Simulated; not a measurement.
# Charge state 0 of Zn_B in BP (F-43m), part 2 of 2

One charge state (0) of a substitutional impurity in BP (F-43m), run in a cell of 64 host atoms with 1 B taken out and 1 Zn put in.

Plane-wave PAW DFT, LDA; relaxation and single points of a defect supercell.

So far: The starting structure; Relaxing the atoms, LDA.

**3. Single point**

Level of this step: plane-wave PAW DFT, LDA; single point of a neutral defect supercell on the structure relaxed with LDA.

The relaxed structure is kept and the sampling changed to a 2×2×2 shifted mesh. This run also reports how far each state near the gap is spread, and the spin density at the nuclei.

The sampling is now a 2×2×2 shifted mesh.

The input, q0_M1.point/input.yaml:

```yaml
crystal:
  checkpoint: "../q0_M1.relax_smeared.run"
  host: checkpoint
basis:
  ecutwfc: 420
  xc_grid: 2
hamiltonian:
  xc: lda
kpoints:
  mp_grid: { grid: [2, 2, 2], shift: [0.5, 0.5, 0.5] }
magnetization:
  spin_polarized: true
  initial_magnetization: 1
  spin_locking: { lock_magnetization: hard }
scf:
  occupations: { method: fermi_dirac, width: 0.01 }
  max_iter: 80
output:
  forces: true
  eigenvalues: true
  charged_corrections:
    epsilon: 9.31
    static_epsilon: 9.42
    defect_position: [0.5, 0.5, 0.5]
  eigenstates: { localisation: true }
  populations: true
  efg: {}
  band_densities: [{ bands: [v1, v1] }, { bands: [c1, c1] }]
  write_density: true
  write_potential: true
  volumetric_format: npy
  elf: true
checkpoint:
  write: "../q0_M1.point.run"
  compress: false
  write_wavefunctions: false
  write_every: 100000
```

The run is started by

```bash
dft run input.yaml --threads 4 --pin off --max-ram 9420MiB --backend cpu --events-out ev --progress --plain --runs-dir out
```

Numbers of over 12 decimals in the logs are rounded to 6 here.

The program printed:

```text
[...]
Warning: at least one further symmetry operation maps every atom of the structure, as the run holds it, onto an atom to within 3.04e-5 (fractional), and is not used: no operation is sought that the atoms, as the run holds them, miss by more than 2.00e-5, [...]
crystal.checkpoint: the structure is that of <dir>, a `relax` run, at its step 10: its result, under lda at a charge of 0 e; 64 atoms read, 0 with a starting moment; no density is read with it (checkpoint.read); crystal.structure_sha256 for this input is
[...]
Crystal: 64 atoms, lattice volume = 724.535 Å³
Basis set: ecut = 420 eV, 14147 PW (Γ), exchange–correlation on 128×128×128 points (8 copies of the dense FFT grid, shifted against one another)
Bands: 197, of which v1, the nominal top of the filled ones, is band 133 counted from 1 (132 counted from 0)
Symmetry: 1 space group operations
[...]
k-points: 4 of 8 (time reversal used)
[...]
Starting moments: Σ|m| = 1 μB on 64 of 64 sites
[...]
SCF iter   1: F=—  HF=-31171.892279 eV  |F-HF|=—  |Δ(HF+E_count)|=         —  Δρ=4.75e-2 (↑4.75e-2 ↓4.69e-2)  dr2=7.14e1  dr2_m=1.43e-2  M=1.000 μB ∫|m|=1.000 μB  β_m=0.30  ethr=3.10e-3  ⟨swp⟩=7.0  Hψ=7887  notcnv=0  defer=189
[...]
SCF iter  10: F=-31145.793379 eV  HF=-31145.793379 eV  |F-HF|=5.48e-9  |Δ(HF+E_count)|=   3.26e-9  Δρ=4.08e-7 (↑3.30e-7 ↓4.08e-7)  dr2=7.89e-9  dr2_m=8.45e-11  M=1.000 μB ∫|m|=1.004 μB  ethr=3.74e-11  ⟨swp⟩=6.0  Hψ=7748  notcnv=0
SCF 1 converged in 10 iterations: F = -31145.793379 eV  dr2 = 7.89e-9
[...]
SCF converged after 10 iterations
Stability checked in part: among states of this total moment the steps that led to this state did not find it unstable. No probe was made; neither looks for a lower state of another moment (fixed_total_moment; see scf.lower_state_search)
Magnetization: 1.0000 μB (133.0000 up, 132.0000 down)
Absolute magnetization: 1.0040 μB (∫|ρ↑−ρ↓|, with the PAW one-centre terms)
[...]
Per-site moments (μB) at R_I (Å): [(0.00543094, 0.802099), (0.00313615, 0.800110), (0.00428545, 0.799930), [... 61 left out ...]
Free energy (F): -31145.793379 eV
[...]
Internal energy: -31145.787241 eV  (E = F + TS)
E sigma→0 (E₀):  -31145.790310 eV
Entropy (-TS):   -0.006138 eV (-0.096 meV/atom)
Fermi energy:    9.559050 (↑ 10.394162, ↓ 9.547362) eV
[...]
--- Forces (eV/Å), atoms counted from 1 ---
  atom   1  B      0.05491737     0.05498180     0.05546376
  atom   2  B      0.08582383     0.07705757     0.04183066
  [... 5 atoms left out ...]
  atom   8  P     -0.08786754    -0.08813049    -0.12750796
  [... 10 atoms left out ...]
  atom  19  B      0.13749952     0.13750389     0.04431997
  [... 8 atoms left out ...]
  atom  28  B      0.13787406     0.04190180     0.13860646
  [... 2 atoms left out ...]
  atom  31  P     -0.08864460    -0.12381590    -0.08834992
  [... 10 atoms left out ...]
  atom  42  B     -0.02588537     0.06713881     0.06781417
  [... 1 atom left out ...]
  atom  44  B      0.06689040    -0.02635091     0.06754484
  [... 1 atom left out ...]
  atom  46  P     -0.11757459    -0.11808007    -0.11956210
  [... 6 atoms left out ...]
  atom  53  P     -0.12404221    -0.08864323    -0.08764349
  [... 3 atoms left out ...]
  atom  57  Zn     0.08275108     0.08354055     0.08356142
  [... 1 atom left out ...]
  atom  59  B      0.06732907     0.06714117    -0.02386569
  [... 5 atoms left out ...]
  max |Σ_I F_I| component: 3.19e-5 eV/Å
--- PAW observables at the nuclei: V_zz in 10²¹ V/m², potentials from the cell's mean, atoms counted from 1 ---
  [... 14 lines on atoms farther from the defect left out ...]
  atom   8  P  V_zz =    -4.741107   η = 0.2306   by run symmetry: allowed
            electrostatic potential = -1497.262607 V   contact ρ = 15875.339986 e/Å³   contact ρ_s (e/Å³): all electrons +0.022017, valence +0.028767
  [... 20 lines on atoms farther from the defect left out ...]
  atom  19  B  V_zz =    -0.065568   η = 0.4242   by run symmetry: allowed
[...]
atom  28  B  V_zz =    -0.066589   η = 0.3985   by run symmetry: allowed
[...]
atom  31  P  V_zz =    -4.753602   η = 0.2286   by run symmetry: allowed
[...]
atom  42  B  V_zz =    -0.124464   η = 0.9720   by run symmetry: allowed
[...]
atom  44  B  V_zz =    -0.124333   η = 0.9714   by run symmetry: allowed
[...]
atom  46  P  V_zz =    -1.440609   η = 0.0037   by run symmetry: allowed
[...]
atom  53  P  V_zz =    -4.756915   η = 0.2282   by run symmetry: allowed
[...]
atom  57  Zn V_zz =    +5.000509   η = 0.0054   by run symmetry: allowed
[...]
atom  59  B  V_zz =    -0.123808   η = 0.9856   by run symmetry: allowed
[...]
--- Band table (eV; the first three rows and the last of 8) ---
[...]
[... further k-points left out ...]
--- Löwdin populations: 64 sites ---
  site symbol       q [e]    m [muB]
     0      B      3.7046     0.0090
     1      B      3.7052     0.0053
  [... 5 atoms left out ...]
     7      P      4.7245     0.0561
  [... 10 atoms left out ...]
    18      B      3.7075     0.0226
  [... 8 atoms left out ...]
    27      B      3.7075     0.0225
  [... 2 atoms left out ...]
    30      P      4.7248     0.0557
  [... 10 atoms left out ...]
    41      B      3.7102     0.0179
  [... 1 atom left out ...]
    43      B      3.7102     0.0179
  [... 1 atom left out ...]
    45      P      4.6420     0.1699
  [... 6 atoms left out ...]
    52      P      4.7249     0.0556
  [... 3 atoms left out ...]
    56     Zn     10.6768     0.0137
  [... 1 atom left out ...]
    58      B      3.7101     0.0180
  [... 5 atoms left out ...]
  spilling = 0.008601 (of n_electrons = 265.000000)
--- Band densities, each state counted as filled ---
  window                                       electrons  max residual (eV)  cut levels
  bands: [v1, v1]                    1.000000 + 1.000000             4.9e-5           2
  bands: [c1, c1]                    1.000000 + 1.000000             7.5e-5           2
```

Run time: 83 s. Hardware: 4 threads of Arm Neoverse V2, shared host; peak memory 3.2 GiB; 5.5 min of CPU time.

The column dr2 measures how far the density is from self-consistency, as an energy; F and HF (Harris–Foulkes) agree once it is small.

Under LDA at a 2×2×2 shifted mesh the largest force component on this structure is 0.20 eV/Å, so it isn't at rest in these settings.

From eigenstates.tsv, first k-point; energies on the run's zero. The participation number counts the atoms that a state is spread over, of 64; bands count from 0.

```tsv
spin	band	energy (eV)	occupation	participation	largest share on	share
down	126	8.238	1.00	43.9	B1	0.06
down	127	8.435	1.00	54.7	B17	0.03
down	128	8.758	1.00	12.6	P8	0.22
down	129	8.794	1.00	48.2	P31	0.04
down	130	8.859	1.00	44.8	P46	0.06
down	131	9.530	0.85	22.8	P31	0.10
down	132	9.651	0.00	23.5	P46	0.13
down	133	11.239	0.00	59.4	B3	0.02
down	134	11.265	0.00	60.0	P29	0.02
down	135	11.269	0.00	60.9	P64	0.02
down	136	11.777	0.00	61.2	P21	0.02
up	127	8.415	1.00	54.7	B17	0.03
up	128	8.709	1.00	12.6	P8	0.22
up	129	8.772	1.00	47.7	P31	0.04
up	130	8.817	1.00	44.8	P46	0.06
up	131	9.492	1.00	23.9	P31	0.10
up	132	9.571	1.00	26.5	P46	0.12
up	133	11.226	0.00	59.5	B3	0.02
up	134	11.253	0.00	60.0	P29	0.02
up	135	11.256	0.00	60.9	P64	0.02
up	136	11.762	0.00	61.2	P21	0.02
up	137	11.784	0.00	63.1	P62	0.02
```

Löwdin populations of the atoms near the centre, and their excess over far atoms of the same element, which can also hold differences between inequivalent host sites (the log counts sites from 0):

```tsv
atom	distance from the centre (Å)	electrons	excess
Zn57	0.03	10.677	-
P31	2.15	4.725	0.510
P8	2.16	4.724	0.509
P53	2.16	4.725	0.510
P46	2.17	4.642	0.427
B42	3.21	3.710	-0.002
B59	3.21	3.710	-0.002
B44	3.21	3.710	-0.002
```

The largest moments in the atoms' spheres: P46 0.05, Zn57 0.04, P8 0.02, P31 0.02, P53 0.02, B19 0.01 μB.

Contact couplings A = (2/3) μ0 ge μB gN μN ρs / (2S h), for each element's most abundant magnetic isotope:

```tsv
atom	isotope	distance from the centre (Å)	contact spin density (e/Å³)	A (MHz)
P46	31P	2.17	0.146	39.1
P48	31P	4.92	0.0330	8.8
P47	31P	4.92	0.0330	8.8
P45	31P	4.92	0.0329	8.8
P8	31P	2.16	0.0220	5.9
P31	31P	2.15	0.0215	5.8
P53	31P	2.16	0.0214	5.7
P24	31P	3.72	-0.0135	-3.6
P21	31P	3.71	-0.0135	-3.6
P23	31P	3.72	-0.0135	-3.6
```

Spin density in the ac plane at fractional y = 0.500, through the centre, with atoms of B and Zn within 0.45 Å of it.

Values in units of 1e-2 e/Å³, 13 rows by 16 columns, each cell a mean:
```
0.5 0.2 0.1 0.0 0.0 0.0 0.0 0.0 0.0 0.0 0.0 0.0 0.0 0.1 0.3 0.9
0.2 0.1 0.1 0.2 0.1 0.1 0.0 0.0 0.0 0.0 0.0 0.1 0.4 0.6 0.2 0.2
0.0 0.1 0.2 0.4 0.2 0.2 0.0 0.0 0.0 0.0 0.1 0.2 1.0 1.1 0.3 0.0
0.0 0.0 0.1 0.2 0.3 0.1 0.0 0.1 0.1 0.1 0.1 0.6 0.4 0.2 0.1 0.0
0.0 0.0 0.0 0.1 0.1 0.1 0.3 0.3 0.6 1.0 0.5 0.1 0.2 0.1 0.0 0.0
0.1 0.1 0.0 0.0 0.0 0.3 0.5 0.6 1.0 1.3 1.0 0.2 0.0 0.0 0.0 0.0
0.1 0.0 0.0 0.0 0.1 0.4 0.7 1.9 3.3 0.6 0.4 0.1 0.0 0.0 0.0 0.0
0.1 0.0 0.0 0.0 0.0 0.2 0.9 1.0 0.5 0.5 0.3 0.1 0.0 0.0 0.0 0.0
0.0 0.0 0.0 0.2 0.5 0.2 0.2 0.4 0.4 0.3 0.1 0.1 0.2 0.1 0.1 0.0
0.0 0.1 0.3 0.5 0.7 0.4 0.0 0.0 0.0 0.0 0.1 0.3 0.3 0.2 0.1 0.0
0.0 0.1 0.5 1.0 0.3 0.1 0.0 0.0 0.0 0.0 0.0 0.1 0.3 0.3 0.1 0.0
0.4 0.3 0.1 0.2 0.1 0.0 0.0 0.0 0.0 0.1 0.0 0.0 0.1 0.1 0.1 0.2
0.8 0.6 0.1 0.0 0.0 0.0 0.0 0.1 0.1 0.1 0.0 0.0 0.0 0.0 0.2 0.5
```
Columns run along a (9.0 Å), rows up along c (9.0 Å). Atoms in or near the plane, at fractional coordinates: B at (0.00, 0.00), B at (0.25, 0.25), B at (0.00, 0.50), B at (0.25, 0.75), B at (0.50, 0.00), B at (0.75, 0.24), Zn at (0.50, 0.50), B at (0.75, 0.75).

Electrostatic potential energy in the ac plane at fractional y = 0.500, through the centre, with atoms of B and Zn within 0.45 Å of it. With pseudopotentials it is smooth inside the atoms' cores, unlike the true potential.

Ten even steps from '_' (-44 eV) to '@' (12 eV), each cell a mean:
```
__==%%@@@@@@@@@@@@@@%%==__..**@@@@@@@@@@@@@@@@##..
**%%%%@@@@@@@@@@@@@@@@%%**##%%@@@@@@@@@@@@@@@@%%##
@@@@@@@@@@@@@@@@@@@@@@@@@@@@@@@@@@@@@@@@@@@@@@@@@@
@@@@@@@@@@%%%%%%@@@@@@@@@@@@@@@@@@%%%%%%%%@@@@@@@@
@@@@@@@@%%==::++%%@@@@@@@@@@@@@@@@##--::**%%@@@@@@
@@@@@@@@##____..##@@@@@@@@@@@@@@@@++____--%%@@@@@@
@@@@@@@@##::__--%%@@@@@@@@@@@@@@@@**..__++%%@@@@@@
@@@@@@@@%%####%%@@@@@@@@@@@@@@@@@@%%##**%%@@@@@@@@
@@@@@@@@@@@@@@@@@@@@@@@@@@@@@@@@@@@@@@@@@@@@@@@@@@
%%%%@@@@@@@@@@@@@@@@@@%%**##%%@@@@@@@@@@@@@@@@@@%%
--**%%@@@@@@@@@@@@@@##==----++@@@@@@@@@@@@@@@@%%==
__::%%@@@@@@@@@@@@@@**::__..==%%@@@@@@@@@@@@@@**__
__==%%@@@@@@@@@@@@@@**--..::==%%@@@@@@@@@@@@@@##..
**##@@@@@@@@@@@@@@@@%%++==++##@@@@@@@@@@@@@@@@%%##
@@@@@@@@@@@@@@@@@@@@@@@@%%%%@@@@@@@@@@@@@@@@@@@@@@
@@@@@@@@@@%%%%@@@@@@@@@@@@@@@@@@@@@@@@%%@@@@@@@@@@
@@@@@@@@%%++--++%%@@@@@@@@@@@@@@@@##==--##@@@@@@@@
@@@@@@@@##..__..##@@@@@@@@@@@@@@@@++____--%%@@@@@@
@@@@@@@@##::__::##@@@@@@@@@@@@@@@@**..__==%%@@@@@@
@@@@@@@@%%##++##%%@@@@@@@@@@@@@@@@%%**++##@@@@@@@@
@@@@@@@@@@@@@@@@@@@@@@@@@@@@@@@@@@@@@@@@@@@@@@@@@@
%%%%@@@@@@@@@@@@@@@@@@%%%%%%@@@@@@@@@@@@@@@@@@@@%%
--**%%@@@@@@@@@@@@@@%%**--==##@@@@@@@@@@@@@@@@%%==
__::%%@@@@@@@@@@@@@@%%::____++@@@@@@@@@@@@@@@@**__
```
Columns run along a (9.0 Å; values clipped at the 3rd and 97th percentile), rows up along c (9.0 Å). Atoms in or near the plane, at fractional coordinates: B at (0.00, 0.00), B at (0.25, 0.25), B at (0.00, 0.50), B at (0.25, 0.75), B at (0.50, 0.00), B at (0.75, 0.24), Zn at (0.50, 0.50), B at (0.75, 0.75).

Valence density in the ac plane at fractional y = 0.500, through the centre, with atoms of B and Zn within 0.45 Å of it. It is the smooth field of the valence electrons, not physical close to the nuclei.

Values in e/Å³, 13 rows by 16 columns, each cell a mean:
```
 1  1  0  0  0  0  0  1  1  1  0  0  0  0  0  1
 0  0  0  0  0  0  0  0  0  0  0  0  0  0  0  0
 0  0  0  1  1  0  0  0  0  0  0  1  1  1  0  0
 0  0  0  1  1  0  0  0  0  0  0  1  1  1  0  0
 0  0  0  0  0  0  0  0  0  0  0  0  0  0  0  0
 1  0  0  0  0  0  0  2  3  1  0  0  0  0  0  1
 1  1  0  0  0  0  1 10 17  1  0  0  0  0  0  1
 1  0  0  0  0  0  0  1  1  0  0  0  0  0  0  0
 0  0  0  0  0  0  0  0  0  0  0  0  0  0  0  0
 0  0  0  1  1  1  0  0  0  0  0  1  1  1  0  0
 0  0  0  1  1  0  0  0  0  0  0  1  1  1  0  0
 0  0  0  0  0  0  0  0  0  0  0  0  0  0  0  0
 1  1  0  0  0  0  0  1  1  1  0  0  0  0  0  1
```
Columns run along a (9.0 Å), rows up along c (9.0 Å). Atoms in or near the plane, at fractional coordinates: B at (0.00, 0.00), B at (0.25, 0.25), B at (0.00, 0.50), B at (0.25, 0.75), B at (0.50, 0.00), B at (0.75, 0.24), Zn at (0.50, 0.50), B at (0.75, 0.75).

From the caveats of place-levels on the LDA run of this state at a 2×2×2 shifted mesh, each cut to its opening words:

- charge 0 (1 μB): its sublattices stand up to 0.0035 Å off the host's, which by the two runs' forces adds about +0.01 eV to its energy against the host's, and moves the band [...]
- charge 0 (1 μB): its moments are held at its close (magnetization.spin_locking), by a field of 0.012 eV a Bohr magneton, and its energy and levels are of the state that this [...]

**4. Summary of results**

| Item | Value |
| --- | --- |
| charge | 0 |
| total moment | 1.00 μB, locked in the input |
| energy gained in the first finished relaxation of this state as set up | 3.52 eV, from the randomly displaced start |
| largest displacement from the ideal sites | 0.22 Å |
| neighbours of Zn57 | P 2.15, P 2.15, P 2.15, P 2.19, B 3.20, B 3.20, B 3.20, B 3.23, B 3.23, B 3.23, B 3.23, B 3.23, B 3.23, B 3.23 Å |
| move of Zn57 off its site | 0.03 Å |
| states at the filling edge | filled in part |

At charge 0 the cell relaxes by 3.52 eV from its start (a figure that depends in part on that start) in its first finished relaxation; after the last one (LDA) atoms stand up to 0.22 Å from the ideal sites. place-levels (LDA) holds charge 0 at 1 μB. The energy fell by 3.525 eV from the randomly displaced start; against the sites as typed, P46 ends farthest off, by 0.22 Å, once the mean shift is taken out. Under LDA at a 2×2×2 shifted mesh, some levels at the filling edge are filled in part, under a smearing of 0.01 eV. Under LDA the spin or a carrier reads as spread out; as far as it is, those hyperfine couplings shrink as the cell grows and aren't those of a centre alone. Limits: the images are only 9.0 Å apart; LDA makes the gap too small and tends to spread out bound carriers; force components of up to 0.20 eV/Å remain in a run at the final settings.

[Logs are printed without paths, hosts, clocks, repeated set-up lines and the standing remarks that a program may print on its own settings, such as how far it seeks lower states.]

[Hosts, paths, dates, database ids (printed as entryN), source tags and the programs' standing remarks are cut or masked in the printed files.]

[A defect's name tells the site on which it was built; relaxed atoms can leave that site.]

[For some hosts the program warned that the k-mesh of the response run may be too coarse for force constants and the static dielectric constant; such warnings are not shown here.]
